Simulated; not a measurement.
**Magnetic state of MnAu from several starts**

Aim: find out whether MnAu carries moments, and which collinear order costs least.

Calculated with an electronic-structure code; LDA; plane-wave spin-polarised DFT, collinear, default PAW files, self-consistent single point.

In doubt: warnings of the run leave room for a lower electronic state (step 5), so energies may not be the lowest and differences between runs may mislead.

## Step 1: The starting structure

It takes space group Pm-3m (No. 221, cubic). Conventional cell: a = 3.208 Å, b = 3.208 Å, c = 3.208 Å, α = 90.00°, β = 90.00°, γ = 90.00°. Nearest to Mn lie 8 Au at 2.78 Å. Nearest to Au lie 8 Mn at 2.78 Å. Farther neighbours are not listed.

Structure file:

```cif
data_structure
_symmetry_space_group_name_H-M 'P 1'
_symmetry_Int_Tables_number 1
_cell_length_a 3.2078
_cell_length_b 3.2078
_cell_length_c 3.2078
_cell_angle_alpha 90.000
_cell_angle_beta 90.000
_cell_angle_gamma 90.000
_cell_volume 33.01
loop_
_atom_site_label
_atom_site_type_symbol
_atom_site_fract_x
_atom_site_fract_y
_atom_site_fract_z
_atom_site_occupancy
Mn1 Mn 0.50000 0.50000 0.50000 1
Au2 Au 0.00000 0.00000 0.00000 1
```

## Step 2: Start 1: ferro +

The first start has every moment pointing the same way.

Contents of input.yaml:

```yaml
crystal:
  lattice:
    - [3.20775807, 0.0, 0.0]
    - [0.0, 3.20775807, 0.0]
    - [0.0, 0.0, 3.20775807]
  atoms:
    - { symbol: Mn, position: [0.5, 0.5, 0.5], spin: 3.5 }
    - { symbol: Au, position: [0.0, 0.0, 0.0] }
magnetization:
  spin_polarized: true
kpoints:
  mp_grid: { grid: [12, 12, 12] }
hamiltonian:
  xc: lda
scf:
  occupations: { method: fermi_dirac, width: 0.05 }
checkpoint:
  write: ground.run
  compress: false
  write_wavefunctions: false
  write_every: 100000
```

On the command line:

```console
dft run input.yaml --threads 2 --pin off --max-ram 5120MiB --backend cpu --events-out ev --progress --plain --runs-dir out
```

Numbers of over 12 decimals in the logs are rounded to 6 here.

Log:

```text
Engine: dft, aarch64-unknown-linux-gnu
Pseudopotentials: kind: paw
Pseudopotential: Mn, paw, valence charge 15, recommended cutoff 420 eV (normal), Mn.paw
Pseudopotential: Au, paw, valence charge 19, recommended cutoff 420 eV (normal), Au.paw
Functional definition: SPW92
  exchange = slater_x
  correlation = pw_c
Crystal: 2 atoms, lattice volume = 33.007 Å³
Basis set: ecut = 420 eV, 619 PW (Γ)
Bands: 23, of which v1, the nominal top of the filled ones, is band 17 counted from 1 (16 counted from 0)
Symmetry: 48 space group operations
Space group: Pm-3m (ITA 221), of the structure as read, at distance tolerance 3.2e-5 Å
Magnetic group: BNS 221.92 (UNI 1594), of the structure as read, at distance tolerance 3.2e-5 Å
k-points: 84 of 1728
Non-local potential: Mn, projectors of the file, l = 0: 3, l = 1: 2, l = 2: 3, l = 3: 1
Non-local potential: Au, projectors of the file, l = 0: 3, l = 1: 2, l = 2: 2, l = 3: 1
PAW form: soft (Blöchl's): semilocal exchange-correlation on the pseudo side does not see the compensation charge
PAW frozen core: Mn, regenerated for the run's functional, and the local potential with it (the file was generated under x = pbe(κ = 0.804, μ = 0.219515), c = pbe(β = 0.066725))
PAW frozen core: Au, regenerated for the run's functional, and the local potential with it (the file was generated under x = pbe(κ = 0.804, μ = 0.219515), c = pbe(β = 0.066725))
PAW one-centre angular grid: Mn, 590 points (default); XC on 64 Gauss nodes
PAW one-centre angular grid: Au, 590 points (default); XC on 64 Gauss nodes
Initial density: superposition of atomic densities (chi_scale 0.1, normalization cell, long waves kept (reshape's long-wave potential 0.00 eV rms))
Starting moments: Σ|m| = 3.5 μB on 1 of 2 sites
Initial wavefunctions: pseudopotential atomic-orbital guess
Functional: x = slater, c = lda
SCF iter   1: F=—  HF=-16709.785241 eV  |F-HF|=—  |Δ(HF+E_count)|=         —  Δρ=1.96e-1 (↑1.62e-1 ↓1.96e-1)  dr2=6.30e1  dr2_m=1.68e-1  M=3.483 μB ∫|m|=3.490 μB  β_m=0.30  ethr=3.10e-3  ⟨swp⟩=4.5  Hψ=14306  notcnv=0
Mixer restart at iter 1: flushing history
preconditioner: auto → none  [metal: Δε(μ)=0.004 eV  Ē_g=7.494 eV  σ=0.050 eV  W_gap=0.02  n_scr=6 (ndim 8)  ℏωp=27.4 eV  f_vac=0.000  D(μ)=4.57/eV (n_scr^D=80)  sad-step TF]
SCF iter   2: F=—  HF=-16706.787946 eV  |F-HF|=—  |Δ(HF+E_count)|=    3.00e0  Δρ=6.10e-2 (↑6.10e-2 ↓5.03e-2)  dr2=6.19e0  dr2_m=1.98e-1  M=3.830 μB ∫|m|=3.872 μB  β_m=0.35  ethr=3.10e-3  ⟨swp⟩=3.2  Hψ=9857  notcnv=0  defer=37
SCF iter   3: F=—  HF=-16705.633366 eV  |F-HF|=—  |Δ(HF+E_count)|=    1.15e0  Δρ=2.67e-2 (↑2.67e-2 ↓2.61e-2)  dr2=2.06e-1  dr2_m=1.45e-1  M=3.909 μB ∫|m|=3.985 μB  β_m=0.48  ethr=3.10e-3  ⟨swp⟩=2.9  Hψ=7798  notcnv=0  defer=56
SCF iter   4: F=—  HF=-16705.622672 eV  |F-HF|=—  |Δ(HF+E_count)|=   1.07e-2  Δρ=2.74e-2 (↑1.22e-2 ↓2.74e-2)  dr2=4.38e-1  dr2_m=2.25e-2  M=3.957 μB ∫|m|=4.046 μB  β_m=0.44  ethr=6.05e-4  ⟨swp⟩=2.9  Hψ=9304  notcnv=0  defer=92
SCF iter   5: F=—  HF=-16705.634103 eV  |F-HF|=—  |Δ(HF+E_count)|=   1.14e-2  Δρ=1.89e-2 (↑6.19e-3 ↓1.89e-2)  dr2=1.55e-1  dr2_m=3.81e-2  M=4.013 μB ∫|m|=4.106 μB  β_m=0.72  ethr=6.05e-4  ⟨swp⟩=2.3  Hψ=6793  notcnv=0  defer=99
SCF iter   6: F=—  HF=-16705.624142 eV  |F-HF|=—  |Δ(HF+E_count)|=   9.96e-3  Δρ=3.81e-3 (↑3.81e-3 ↓3.36e-3)  dr2=6.97e-4  dr2_m=3.76e-3  M=4.043 μB ∫|m|=4.136 μB  β_m=0.81  ethr=4.55e-4  ⟨swp⟩=2.4  Hψ=5673  notcnv=0  defer=99
SCF iter   7: F=—  HF=-16705.624410 eV  |F-HF|=—  |Δ(HF+E_count)|=   2.68e-4  Δρ=1.46e-3 (↑1.46e-3 ↓1.38e-3)  dr2=1.71e-4  dr2_m=5.68e-4  M=4.039 μB ∫|m|=4.133 μB  β_m=0.82  ethr=2.05e-6  ⟨swp⟩=2.0  Hψ=8469  notcnv=0  defer=96
SCF iter   8: F=—  HF=-16705.624382 eV  |F-HF|=—  |Δ(HF+E_count)|=   2.84e-5  Δρ=1.09e-3 (↑5.06e-4 ↓1.09e-3)  dr2=3.90e-4  dr2_m=1.60e-4  M=4.038 μB ∫|m|=4.132 μB  β_m=0.91  ethr=5.02e-7  ⟨swp⟩=2.3  Hψ=5751  notcnv=0  defer=97
SCF iter   9: F=—  HF=-16705.624315 eV  |F-HF|=—  |Δ(HF+E_count)|=   6.66e-5  Δρ=2.14e-4 (↑7.10e-5 ↓2.14e-4)  dr2=2.37e-5  dr2_m=4.32e-6  M=4.038 μB ∫|m|=4.132 μB  β_m=0.96  ethr=5.02e-7  ⟨swp⟩=2.0  Hψ=5031  notcnv=0  defer=96
SCF iter  10: F=—  HF=-16705.624313 eV  |F-HF|=—  |Δ(HF+E_count)|=   2.47e-6  Δρ=1.18e-5 (↑8.02e-6 ↓1.18e-5)  dr2=1.47e-7  dr2_m=1.79e-9  M=4.038 μB ∫|m|=4.132 μB  β_m=0.98  ethr=6.96e-8  ⟨swp⟩=1.9  Hψ=4760  notcnv=0  defer=96
SCF iter  11: F=—  HF=-16705.624313 eV  |F-HF|=—  |Δ(HF+E_count)|=   1.36e-8  Δρ=1.46e-6 (↑1.46e-6 ↓1.07e-6)  dr2=1.85e-9  dr2_m=1.82e-11  M=4.038 μB ∫|m|=4.132 μB  β_m=0.99  ethr=4.31e-10  ⟨swp⟩=2.0  Hψ=5096  notcnv=0  defer=96
SCF iter  12: F=-16705.624313 eV  HF=-16705.624313 eV  |F-HF|=1.64e-10  |Δ(HF+E_count)|=  1.20e-10  Δρ=4.28e-7 (↑3.52e-7 ↓4.28e-7)  dr2=1.85e-10  dr2_m=1.20e-12  M=4.038 μB ∫|m|=4.132 μB  ethr=5.44e-12  ⟨swp⟩=1.3  Hψ=10353  notcnv=0
SCF 1 converged in 12 iterations: F = -16705.624313 eV  dr2 = 1.85e-10
  greatest PAW one-centre occupation: 1.003 electrons in one spin orbital (limit 2), on the Mn atom at site 0 (counted from 0), in its partial waves of l = 1
SCF converged after 12 iterations
Magnetization: 4.0380 μB (19.0190 up, 14.9810 down)
Absolute magnetization: 4.1333 μB (∫|ρ↑−ρ↓|, with the PAW one-centre terms)
Spin contamination: 0.1095 ħ² per cell (⟨S²⟩ above its minimum at these occupations)
Per-site moments (μB) at R_I (Å): [(3.826108, 1.145925), (0.096580, 1.145925)]
Free energy (F): -16705.624313 eV
Harris-Foulkes:  -16705.624313 eV  (|F-HF|=1.64e-10)
Internal energy: -16705.612328 eV  (E = F + TS)
E sigma→0 (E₀):  -16705.618321 eV
Entropy (-TS):   -0.011984 eV (-5.992 meV/atom)
Fermi energy:    17.003224 eV
--- Per-component energies (eV) ---
  E_band       = -490.987168
  E_kinetic    = 904.415133
  E_local      = -3718.243092  (includes V_loc(G=0)·N_el)
  E_nonlocal   = 332.154335
  E_hartree    = 1539.636946
  E_xc         = -337.661368
  E_vxc        = -417.770145  (∫ρ·V_xc dr)
  E_paw        = -10669.014910  (= ΣΔE_a)
  E_vpaw       = -670.817852  (= ΣTr[D̂ρ^β])
  E_aug_tail   = 0.001329  (compensation charges beyond the density's cutoff)
  E_ewald      = -4757.807373
  E_core_change = 0.906671  (= ΣΔE_core)
  E_smearing   = -0.011984  (= −TS)
  E_closure    = 0.000000  (closes the sum)
  Σ components = -16705.624313   (vs F -16705.624313, Δ=0.00e0)
```

It took 4 s on 2 threads of Arm Neoverse V2, shared host; peak memory 0.38 GiB.

Site moment by atom:

| atom | site moment (μB) |
| --- | --- |
| Mn1 | 3.83 |
| Au2 | 0.10 |

The run ends ferromagnetic, with moments up to 3.83 μB.

## Step 3: Order 2, typed as antiferro q=(0,0,1/2) +−

Wavevectors q are in fractions of the reciprocal vectors of the first cell as typed.

Now an order with opposed moments, at the same cutoff and smearing.

The cell is doubled to 4 atoms to hold this order.

input.yaml, the sections that differ from step 2:

```yaml
crystal:
  lattice:
    - [3.20775807, 0.0, 0.0]
    - [0.0, 3.20775807, 0.0]
    - [0.0, 0.0, 6.41551614]
  atoms:
    - { symbol: Mn, position: [0.5, 0.5, 0.25], spin: 3.5 }
    - { symbol: Mn, position: [0.5, 0.5, 0.75], spin: -3.5 }
    - { symbol: Au, position: [0.0, 0.0, 0.0] }
    - { symbol: Au, position: [0.0, 0.0, 0.5] }
kpoints:
  mp_grid: { grid: [12, 12, 6] }
# magnetization, hamiltonian, scf, checkpoint: as in step 2
```

Log:

```text
[...]
Crystal: 4 atoms, lattice volume = 66.014 Å³
Basis set: ecut = 420 eV, 1261 PW (Γ)
Bands: 45, of which v1, the nominal top of the filled ones, is band 34 counted from 1 (33 counted from 0)
Symmetry: 16 space group operations
[...]
k-points: 112 of 864
[...]
Starting moments: Σ|m| = 7 μB on 2 of 4 sites
Starting magnetic order: antiferromagnet; a translation exchanges its spin sublattices: spin-degenerate at every k-point
[...]
the translation (0, 0, 0.5) carries every atom to within crystal.symmetry.tolerance of an atom of its element with the starting moment reversed, but both spin channels are solved: the dense FFT box has an odd point count along it
SCF iter   1: F=—  HF=-33419.765392 eV  |F-HF|=—  |Δ(HF+E_count)|=         —  Δρ=1.79e-1 (↑1.79e-1 ↓1.79e-1)  dr2=1.26e2  dr2_m=9.80e-2  M=0.000 μB ∫|m|=6.147 μB  β_m=0.30  ethr=3.10e-3  ⟨swp⟩=5.2  Hψ=33191  notcnv=0  defer=89
[...]
spin=Collinear: Kerker preconditioning applied to the charge; magnetization (m = ρ↑ − ρ↓) channel mixes plain (no charge-response kernel on spin).
SCF iter   2: F=—  HF=-33413.830738 eV  |F-HF|=—  |Δ(HF+E_count)|=    5.93e0  Δρ=5.64e-2 (↑5.64e-2 ↓5.64e-2)  dr2=1.25e1  dr2_m=3.99e-1  M=0.000 μB ∫|m|=7.463 μB  β_m=0.35  ethr=3.10e-3  ⟨swp⟩=3.9  Hψ=23793  notcnv=0  defer=400
[...]
SCF iter  13: F=-33411.449925 eV  HF=-33411.449925 eV  |F-HF|=2.84e-10  |Δ(HF+E_count)|=  9.46e-11  Δρ=6.07e-7 (↑5.40e-7 ↓6.07e-7)  dr2=6.07e-10  dr2_m=6.27e-12  M=-0.000 μB ∫|m|=8.197 μB  ethr=2.95e-11  ⟨swp⟩=1.6  Hψ=25865  notcnv=0
SCF 1 converged in 13 iterations: F = -33411.449925 eV  dr2 = 6.07e-10
[...]
SCF converged after 13 iterations
Magnetization: -0.0000 μB (34.0000 up, 34.0000 down)
Absolute magnetization: 8.2156 μB (∫|ρ↑−ρ↓|, with the PAW one-centre terms)
[...]
Per-site moments (μB) at R_I (Å): [(3.837136, 1.145925), (-3.837138, 1.145925), (-1.6060626104169972e-7, 1.145925), (-1.60606261305422e-7, 1.145925)]
Free energy (F): -33411.449925 eV
[...]
Internal energy: -33411.430872 eV  (E = F + TS)
E sigma→0 (E₀):  -33411.440398 eV
Entropy (-TS):   -0.019053 eV (-4.763 meV/atom)
Fermi energy:    17.000869 eV
[...]
```

Wall time 23 s (2 threads); peak memory 0.71 GiB; 44 s of CPU time.

Site moment by atom:

| atom | site moment (μB) |
| --- | --- |
| Mn1 | 3.84 |
| Mn2 | -3.84 |
| Au3 | 0.00 |
| Au4 | 0.00 |

The run ends antiferromagnetic, with moments up to 3.84 μB, 50.3 meV an atom below the first run in free energy.

## Step 4: Order 3, typed as antiferro q=(1/2,1/2,1/2) +−

The density is converged from the given moments; the state reached depends on that start.

This order needs a doubled cell of 4 atoms.

This run holds the same structure in another cell (a 3.208 → 6.416 Å, b 3.208 → 4.536 Å, c 6.416 → 4.536 Å, α 90.0 → 60.0°, β 90.0 → 45.0°, γ 90.0 → 45.0°).

input.yaml, the sections that differ from step 3:

```yaml
crystal:
  lattice:
    - [6.41551614, 0.0, 0.0]
    - [3.20775807, 3.20775807, 0.0]
    - [3.20775807, 0.0, 3.20775807]
  atoms:
    - { symbol: Mn, position: [0.75, 0.5, 0.5], spin: 3.5 }
    - { symbol: Mn, position: [0.25, 0.5, 0.5], spin: -3.5 }
    - { symbol: Au, position: [0.0, 0.0, 0.0] }
    - { symbol: Au, position: [0.5, 0.0, 0.0] }
kpoints:
  mp_grid: { grid: [6, 12, 12] }
# magnetization, hamiltonian, scf, checkpoint: as in step 3
```

Log:

```text
[...]
Crystal: 4 atoms, lattice volume = 66.014 Å³
Basis set: ecut = 420 eV, 1243 PW (Γ)
Bands: 45, of which v1, the nominal top of the filled ones, is band 34 counted from 1 (33 counted from 0)
[... 1 set-up line left out ...]
[...]
k-points: 44 of 864
[...]
Starting moments: Σ|m| = 7 μB on 2 of 4 sites
[...]
Absolute magnetization: 8.1013 μB (∫|ρ↑−ρ↓|, with the PAW one-centre terms)
[...]
Per-site moments (μB) at R_I (Å): [(3.813488, 1.145925), (-3.813487, 1.145925), (-7.238790679483568e-8, 1.145925), (-7.238790633869806e-8, 1.145925)]
Free energy (F): -33411.464497 eV
[...]
Internal energy: -33411.447710 eV  (E = F + TS)
E sigma→0 (E₀):  -33411.456104 eV
Entropy (-TS):   -0.016787 eV (-4.197 meV/atom)
Fermi energy:    16.932881 eV
[...]
[key lines of the parts left out:]
SCF converged after 12 iterations
Magnetization: 0.0000 μB (34.0000 up, 34.0000 down)
```

Run time: 9.1 s. Hardware: 2 threads; peak memory 0.51 GiB.

Site moment by atom:

| atom | site moment (μB) |
| --- | --- |
| Mn1 | 3.81 |
| Mn2 | -3.81 |
| Au3 | 0.00 |
| Au4 | 0.00 |

The run ends antiferromagnetic, with moments up to 3.81 μB, 54.0 meV an atom below the first run in free energy.

## Step 5: Order 4, typed as antiferro q=(0,1/2,1/2) +−

A self-consistent run from these starting moments shows which magnetic state they lead to.

This order needs a doubled cell of 4 atoms.

This run holds the same structure in another cell (a 6.416 → 3.208 Å, b 4.536 → 6.416 Å, α 60.0 → 45.0°, β 45.0 → 90.0°, γ 45.0 → 90.0°).

input.yaml, the sections that differ from step 4:

```yaml
crystal:
  lattice:
    - [3.20775807, 0.0, 0.0]
    - [0.0, 6.41551614, 0.0]
    - [0.0, 3.20775807, 3.20775807]
  atoms:
    - { symbol: Mn, position: [0.5, 0.0, 0.5], spin: 3.5 }
    - { symbol: Mn, position: [0.5, 0.5, 0.5], spin: -3.5 }
    - { symbol: Au, position: [0.0, 0.0, 0.0] }
    - { symbol: Au, position: [0.0, 0.5, 0.0] }
kpoints:
  mp_grid: { grid: [12, 6, 12] }
# magnetization, hamiltonian, scf, checkpoint: as in step 4
```

Log:

```text
[...]
Crystal: 4 atoms, lattice volume = 66.014 Å³
Basis set: ecut = 420 eV, 1275 PW (Γ)
Bands: 45, of which v1, the nominal top of the filled ones, is band 34 counted from 1 (33 counted from 0)
[... 1 set-up line left out ...]
[...]
k-points: 112 of 864
[...]
Starting moments: Σ|m| = 7 μB on 2 of 4 sites
[...]
Absolute magnetization: 8.0149 μB (∫|ρ↑−ρ↓|, with the PAW one-centre terms)
[...]
Per-site moments (μB) at R_I (Å): [(3.785417, 1.145925), (-3.785409, 1.145925), (6.66429297498588e-7, 1.145925), (6.664292976064242e-7, 1.145925)]
Free energy (F): -33411.096527 eV
[...]
Internal energy: -33411.065698 eV  (E = F + TS)
E sigma→0 (E₀):  -33411.081112 eV
Entropy (-TS):   -0.030828 eV (-7.707 meV/atom)
Fermi energy:    17.071560 eV
[...]
[key lines of the parts left out:]
SCF converged after 13 iterations
Magnetization: 0.0000 μB (34.0000 up, 34.0000 down)
```

The job ended after 24 s (2 threads; peak memory 0.72 GiB).

The run ends antiferromagnetic, with moments up to 3.79 μB, 38.0 meV an atom above the first run in free energy.

## Step 6: Energies of the orders

Lowest of the starts tried; no proof of the ground state. Ranking, by row:

| typed order | final state | order kept | energy over the lowest (meV an atom) | energy (meV a magnetic atom) | largest moment (μB) | net moment (μB a cell) | atoms |
| --- | --- | --- | --- | --- | --- | --- | --- |
| antiferro q=(1/2,1/2,1/2) +- | antiferromagnetic | yes | 0 | 0 | 3.813 | 0 | 4 |
| antiferro q=(0,0,1/2) +- | antiferromagnetic | yes | 3.643 | 7.286 | 3.837 | 0 | 4 |
| ferro + | ferromagnetic | yes | 53.97 | 107.9 | 3.826 | 4.038 | 2 |
| antiferro q=(0,1/2,1/2) +- | antiferromagnetic | yes | 91.99 | 184 | 3.785 | 0 | 4 |

## Step 7: Against a Heisenberg model

Couplings from a run on the lowest state (constrained moments), for some of the shells:

| pair | distance (Å) | mean J (meV) | range within the shell (meV) |
| --- | --- | --- | --- |
| Mn–Mn | 3.21 | 5.14 | 0 |
| Mn–Mn | 4.54 | 0.662 | 0 |
| Mn–Mn | 5.56 | -11.8 | 0 |
| Mn–Mn | 6.42 | 0.511 | 0 |
| Mn–Mn | 7.17 | -0.495 | 0 |
| Mn–Mn | 7.86 | -0.409 | 0 |
| Mn–Mn | 9.07 | -0.259 | 0 |
| Mn–Mn | 9.62 | 0.643 | 0.72 |

With E = −Σ J e·e over ordered pairs, summed pair by pair out to 11.11 Å, the orders cost (meV a magnetic atom):

| typed order | self-consistent | from the couplings |
| --- | --- | --- |
| antiferro q=(1/2,1/2,1/2) +- | 0.0 | 0.0 |
| antiferro q=(0,0,1/2) +- | 7.3 | -41.8 |
| ferro + | 107.9 | 124.8 |
| antiferro q=(0,1/2,1/2) +- | 184.0 | 185.1 |

## Step 8: Summary of results

| Property | Result |
| --- | --- |
| lowest state found | antiferromagnetic (typed antiferro q=(1/2,1/2,1/2) +−) |
| largest site moment in that state | 3.81 μB |
| net moment a cell in that state | 0 μB |
| next state | antiferromagnetic, 7.29 meV a magnetic atom higher |

**Reading.** Of the runs that finished, the antiferromagnetic state from the start «antiferro q=(1/2,1/2,1/2) +−» lies lowest, with moments up to 3.81 μB, 7.3 meV a magnetic atom below the next, another antiferromagnetic state. The moments on Mn change by no more than 2 % between the orders, so they keep their size. A coupling run on the lowest state with moments reads a negative rotation (-107 meV a cell at q = (0.00, 0.00, -0.50) of its cell, a point of a coarse mesh), so another order, collinear or not, may lie lower; for orders in the ranking the self-consistent energies outweigh this reading. The couplings rank the orders otherwise than the self-consistent runs; why was not tested.

What this leaves open: Only free energies at a smearing of 0.05 eV are compared; with states at the Fermi level the differences shift at zero width. Only the starts of this study were tried; further patterns, canted and longer-period orders are not in the ranking. The cell is a computed entry of a database, at its computed volume; whether it is the phase that this substance takes at low temperature was not checked, so the results belong to this structure alone.

[Logs and program files are shortened in this print: banners, set-up blocks, solver, clock and traceback lines can be left out without a mark of their own.]

[Logs are printed without paths, hosts, clocks, repeated set-up lines and the standing remarks that a program may print on its own settings, such as how far it seeks lower states.]

[Hosts, paths, dates, database ids (printed as entryN), source tags and the programs' standing remarks are cut or masked in the printed files.]

[Where a cell is said to come from a database of computed structures, the database is the Materials Project.]
